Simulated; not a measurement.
## Angle-resolved view of monolayer TlF

Aim: the bands that angle-resolved photoemission would see on monolayer TlF, and the vacuum level. Spin–orbit coupling is left out of the bands unless a step names it.

Method: DFT, LDA, plane-wave PAW, default files, scalar-relativistic.

## 1. Starting point

It takes space group Pma2 (No. 28, orthorhombic). Conventional cell: a = 5.185 Å, b = 5.192 Å, c = 6.098 Å, α = 90.00°, β = 90.00°, γ = 90.00°. Nearest to Tl lie 1 F at 2.38 Å. Nearest to Tl lie 4 F at 2.30 to 2.62 Å. Nearest to F lie 3 Tl at 2.42 to 2.62 Å. F has 2 Tl at 2.30 to 2.38 Å nearest. Farther neighbours and most contacts between anions are not listed.

## 2. The crystal that the slab is cut from

The crystal itself, as given and without relaxation, is the reference for what the surface changes.

input.yaml reads:

```yaml
crystal:
  lattice:
    - [5.1848, 0.0, 0.0]
    - [0.0, 5.1916, 0.0]
    - [0.0, 0.0, 6.098]
  atoms:
    - { symbol: Tl, position: [0.25, 0.2425, 0.0] }
    - { symbol: Tl, position: [0.75, 0.7575, 0.0] }
    - { symbol: Tl, position: [0.25, 0.7348, 0.5123] }
    - { symbol: Tl, position: [0.75, 0.2652, 0.5123] }
    - { symbol: F, position: [0.25, 0.2, 0.48] }
    - { symbol: F, position: [0.75, 0.8, 0.48] }
    - { symbol: F, position: [0.25, 0.67, 0.14] }
    - { symbol: F, position: [0.75, 0.33, 0.14] }
kpoints:
  mp_grid: { grid: [6, 6, 6] }
scf:
  occupations: { method: fermi_dirac, width: 0.02 }
  n_extra_bands: 12
hamiltonian:
  xc: lda
  pseudopotentials: { kind: paw }
output:
  forces: true
  stress: true
  efg: { contact_densities: true }
  dos:
    projected: true
    de: 0.05
    e_range: [-30, 12]
    nscf_kmesh: { grid: [8, 8, 8] }
```

Run with:

```console
dft run input.yaml --threads 4 --pin off --max-ram 12288MiB --backend cpu --events-out ev --progress --plain --runs-dir out
```

Numbers of over 12 decimals in the logs are rounded to 6 here.

Output:

```text
scf.n_extra_bands = 12 over 40 filled bands (N_el = 80.0): the run solves 52 bands
Tl: output.efg is read without spin–orbit coupling, which moves field gradients at and beside such atoms by some per cent and up to a factor of two; PAW files take it under magnetization.noncollinear and magnetization.spin_orbit
Engine: dft, x86_64-unknown-linux-gnu
Pseudopotentials: kind: paw
Pseudopotential: Tl, paw, valence charge 13, recommended cutoff 420 eV (normal), Tl.paw
Pseudopotential: F, paw, valence charge 7, recommended cutoff 420 eV (normal), F.paw
Functional definition: SPW92
  exchange = slater_x
  correlation = pw_c
Crystal: 8 atoms, lattice volume = 164.142 Å³
Basis set: ecut = 420 eV, 3189 PW (Γ)
Bands: 52, of which v1, the nominal top of the filled ones, is band 40 counted from 1 (39 counted from 0)
Symmetry: 4 space group operations
Space group: Pma2 (ITA 28), of the structure as read, at distance tolerance 5.5e-5 Å
k-points: 64 of 216 (time reversal used)
Non-local potential: Tl, projectors of the file, l = 0: 2, l = 1: 2, l = 2: 2, l = 3: 1
Non-local potential: F, projectors of the file, l = 0: 2, l = 1: 2, l = 2: 1
PAW form: soft (Blöchl's): semilocal exchange-correlation on the pseudo side does not see the compensation charge
PAW frozen core: Tl, regenerated for the run's functional, and the local potential with it (the file was generated under x = pbe(κ = 0.804, μ = 0.219515), c = pbe(β = 0.066725))
PAW frozen core: F, regenerated for the run's functional, and the local potential with it (the file was generated under x = pbe(κ = 0.804, μ = 0.219515), c = pbe(β = 0.066725))
PAW one-centre angular grid: Tl, 590 points (default); XC on 64 Gauss nodes
PAW one-centre angular grid: F, 110 points (default); XC on 64 Gauss nodes
Initial density: superposition of atomic densities (neutral atoms: chi_scale 0, normalization atom), corrected by the library's trained network
Initial wavefunctions: pseudopotential atomic-orbital guess
Functional: x = slater, c = lda
SCF iter   1: F=—  HF=-47762.827820 eV  |F-HF|=—  |Δ(HF+E_count)|=         —  Δρ=1.65e-2  dr2=3.51e-1  ethr=1.77e-3  ⟨swp⟩=6.0  Hψ=12349  notcnv=0  defer=6
preconditioner: auto → Resta (q_TF=auto, 2.420 Å⁻¹)  ε∞=4.4  [insulator: Δε(μ)=1.468 eV  Ē_g=14.073 eV  σ=0.020 eV  W_gap=1.00  n_scr=36 (ndim 8)  ℏωp=25.9 eV  f_vac=0.013  D(μ)=0.00/eV (n_scr^D=0)  ε∞_Penn≈4.4]
SCF iter   2: F=—  HF=-47762.746033 eV  |F-HF|=—  |Δ(HF+E_count)|=   8.18e-2  Δρ=6.36e-3  dr2=3.48e-2  ethr=4.39e-4  ⟨swp⟩=2.0  Hψ=6775  notcnv=0  defer=392
SCF iter   3: F=—  HF=-47762.737180 eV  |F-HF|=—  |Δ(HF+E_count)|=   8.85e-3  Δρ=1.66e-3  dr2=4.22e-3  ethr=4.34e-5  ⟨swp⟩=2.1  Hψ=5802  notcnv=0  defer=393
SCF iter   4: F=—  HF=-47762.735863 eV  |F-HF|=—  |Δ(HF+E_count)|=   1.32e-3  Δρ=4.29e-4  dr2=2.77e-4  ethr=5.28e-6  ⟨swp⟩=2.0  Hψ=4216  notcnv=0  defer=393
SCF iter   5: F=—  HF=-47762.735839 eV  |F-HF|=—  |Δ(HF+E_count)|=   2.45e-5  Δρ=2.52e-4  dr2=7.16e-5  ethr=3.46e-7  ⟨swp⟩=2.1  Hψ=4738  notcnv=0  defer=393
SCF iter   6: F=—  HF=-47762.735831 eV  |F-HF|=—  |Δ(HF+E_count)|=   7.33e-6  Δρ=6.13e-5  dr2=4.97e-6  ethr=8.95e-8  ⟨swp⟩=2.0  Hψ=5495  notcnv=0  defer=393
SCF iter   7: F=—  HF=-47762.735832 eV  |F-HF|=—  |Δ(HF+E_count)|=   7.22e-7  Δρ=1.44e-5  dr2=3.80e-7  ethr=6.22e-9  ⟨swp⟩=2.0  Hψ=3882  notcnv=0  defer=393
SCF iter   8: F=-47762.735832 eV  HF=-47762.735832 eV  |F-HF|=3.77e-9  |Δ(HF+E_count)|=   7.60e-8  Δρ=3.93e-6  dr2=2.74e-8  ethr=1.25e-10  ⟨swp⟩=8.8  Hψ=13710  notcnv=0
SCF 1 converged in 8 iterations: F = -47762.735832 eV  dr2 = 2.74e-8
  greatest PAW one-centre occupation: 0.970 electrons in one spin orbital (limit 2), on the Tl atom at site 2 (counted from 0), in its partial waves of l = 2
NSCF: frozen V_eff on 125 k-points
SCF converged after 8 iterations
Free energy (F): -47762.735832 eV
Harris-Foulkes:  -47762.735832 eV  (|F-HF|=3.77e-9)
Internal energy: -47762.735832 eV  (E = F + TS)
E sigma→0 (E₀):  -47762.735832 eV
Fermi energy:    6.819742 eV
--- Per-component energies (eV) ---
  E_band       = -181.700314
  E_kinetic    = 2149.345067
  E_local      = -6243.020056  (includes V_loc(G=0)·N_el)
  E_nonlocal   = 1591.933954
  E_hartree    = 2327.161432
  E_xc         = -1227.419842
  E_vxc        = -975.132796  (∫ρ·V_xc dr)
  E_paw        = -40216.893403  (= ΣΔE_a)
  E_vpaw       = -1359.164103  (= ΣTr[D̂ρ^β])
  E_aug_tail   = 0.008162  (compensation charges beyond the density's cutoff)
  E_ewald      = -6143.737909
  E_core_change = -0.113237  (= ΣΔE_core)
  E_smearing   = -0.000000  (= −TS)
  E_closure    = -0.000000  (closes the sum)
  Σ components = -47762.735832   (vs F -47762.735832, Δ=0.00e0)
--- Forces (eV/Å), atoms counted from 1 ---
  atom   1  Tl     0.00000000    -0.21604551     0.11792553
  atom   2  Tl     0.00000000     0.21604551     0.11792553
  atom   3  Tl    -0.00000000    -0.13267822     0.87668161
  atom   4  Tl     0.00000000     0.13267822     0.87668161
  atom   5  F      0.00000000     0.02185939    -0.48578484
  atom   6  F      0.00000000    -0.02185939    -0.48578484
  atom   7  F     -0.00000000     0.29430861    -0.50876490
  atom   8  F      0.00000000    -0.29430861    -0.50876490
  max |Σ_I F_I| component: 1.15e-4 eV/Å
--- Stress (GPa, compression-positive) ---
       -1.225909       0.000000       0.000000
        0.000000       1.809505       0.000000
        0.000000       0.000000      -0.826942
  P = ⅓ Tr σ = -0.0811 GPa (-0.811 kbar)
--- PAW observables at the nuclei: V_zz in 10²¹ V/m², potentials from the cell's mean, atoms counted from 1 ---
  atom   1  Tl V_zz =   -18.418741   η = 0.3114   by run symmetry: allowed
            electrostatic potential = -17131.441699 V   contact ρ = 15225535.372504 e/Å³
  atom   2  Tl V_zz =   -18.418741   η = 0.3114   by run symmetry: allowed
            electrostatic potential = -17131.441699 V   contact ρ = 15225535.372504 e/Å³
  atom   3  Tl V_zz =    +8.399035   η = 0.6886   by run symmetry: allowed
            electrostatic potential = -17132.301266 V   contact ρ = 15225447.062242 e/Å³
  atom   4  Tl V_zz =    +8.399035   η = 0.6886   by run symmetry: allowed
            electrostatic potential = -17132.301266 V   contact ρ = 15225447.062242 e/Å³
  atom   5  F  V_zz =    -0.714881   η = 0.3143   by run symmetry: allowed
            electrostatic potential = -741.543306 V   contact ρ = 3087.169233 e/Å³
  atom   6  F  V_zz =    -0.714881   η = 0.3143   by run symmetry: allowed
            electrostatic potential = -741.543306 V   contact ρ = 3087.169233 e/Å³
  atom   7  F  V_zz =    +3.067619   η = 0.1363   by run symmetry: allowed
            electrostatic potential = -740.801508 V   contact ρ = 3087.054967 e/Å³
  atom   8  F  V_zz =    +3.067619   η = 0.1363   by run symmetry: allowed
            electrostatic potential = -740.801508 V   contact ρ = 3087.054967 e/Å³
--- Band table (eV; the first three rows and the last of 64) ---
  k-point 0: bands = [... 36 lower, 3.0518, 4.0405, 4.4622, 4.9365, 8.7266, 9.2760, 9.6734, 11.9885, ... 8 higher]
  k-point 1: bands = [... 36 lower, 3.0333, 4.2002, 4.4189, 5.0142, 8.7513, 9.2516, 9.7560, 11.7918, ... 8 higher]
  k-point 2: bands = [... 36 lower, 3.0011, 4.2591, 4.5014, 5.1754, 8.9090, 9.2014, 9.8778, 11.4013, ... 8 higher]
  k-point 63: bands = [... 36 lower, 4.4850, 4.4850, 5.9670, 5.9670, 7.6211, 7.6211, 8.5529, 8.5529, ... 8 higher]
```

Run time: 19 s. Hardware: 4 threads of AMD EPYC 9R14 (Zen 4), shared host; peak memory 0.92 GiB.

Numbers from this step:

```yaml
free_energy: -47762.7358 eV
fermi_energy: 6.820 eV
symmetry_operations: 4
pressure: -0.08112 GPa
gap_on_the_k_mesh: 1.604 eV
zero_of_energy: valence-band maximum
share_of_occupied_states_in_no_projected_shell: 0.0018 of the occupied states in the window
```

Maxima picked by a test of local sharpness, so broad peaks and shoulders can be missing; peaks within 0.45 eV of a curve's cut are left out. Valence peaks, by row:

```csv
photon energy (eV),binding energy (eV),height (% of the maximum within 13 eV),main shell,its share (%)
21.2,5.341,28.37,F 2p,83.63
21.2,3.241,100,F 2p,96.01
21.2,1.841,24.43,F 2p,87.15
21.2,0.4906,17.92,F 2p,78.89
100,21.89,21.15,F 2s,98.93
100,21.04,21.52,F 2s,99.21
100,9.941,100,Tl 5d,98.25
100,9.241,97.8,Tl 5d,97.23
100,5.291,13.27,F 2p,91.46
100,3.241,50.19,F 2p,97.75
100,1.841,11.32,F 2p,96.11
100,0.4906,7.634,F 2p,94.63
1487,21.89,10.85,F 2s,97.18
1487,21.04,10.99,F 2s,97.85
1487,9.941,100,Tl 5d,99.89
1487,9.241,96.87,Tl 5d,99.8
5415,21.89,5.936,F 2s,92.53
5415,21.04,5.956,F 2s,94.11
5415,9.941,100,Tl 5d,99.91
5415,9.241,96.83,Tl 5d,99.85
5950,21.89,5.905,F 2s,92.11
5950,21.04,5.92,F 2s,93.76
5950,9.941,100,Tl 5d,99.9
5950,9.241,96.83,Tl 5d,99.84
```

The spectra weight each projected shell by its atomic cross section (Dirac–Hartree–Slater) and angular factor, for linear light with the analyser at 30° from the polarisation. Broadening, on top of any smearing of the DOS itself: a Gaussian of 0.45 eV and a Lorentzian of 0.1 eV plus 0 times the binding energy (full widths), Fermi edge at 20 K. Curves are cut 10 eV under the photon energy, above any shell that the free atom's threshold puts out of reach, or at the lower edge of the window: 8.2 eV at 21.2 eV, 23.5 eV at 100 eV, 23.5 eV at 1486.7 eV, 23.5 eV at 5414.7 eV and 23.5 eV at 5950 eV. Dipole terms alone, which is rough above 3 keV; no background, satellites or final-state effects.

How the area divides among the shells (%):

| shell | 21.2 eV | 100 eV | 1486.7 eV | 5414.7 eV | 5950 eV |
| --- | --- | --- | --- | --- | --- |
| Tl 6s | 3.6 | 0.3 | 2.3 | 4.9 | 5.3 |
| Tl 6p | 5.8 | 0.1 | 0.5 | 1.0 | 1.0 |
| Tl 5d | 0.0 | 49.9 | 87.0 | 89.2 | 88.8 |
| F 2s | 0.0 | 10.3 | 8.9 | 4.8 | 4.7 |
| F 2p | 90.7 | 39.4 | 1.4 | 0.2 | 0.2 |

(Part 1 of 4 ends here.)

[Logs are printed without paths, hosts, clocks, repeated set-up lines and the standing remarks that a program may print on its own settings, such as how far it seeks lower states.]

[Hosts, paths, dates, database ids (printed as entryN), source tags and the programs' standing remarks are cut or masked in the printed files.]

[Maps of the electrostatic potential energy from the program leave out the sawtooth potential of an applied field or a dipole correction, so their vacuum need not be flat; work functions include it.]
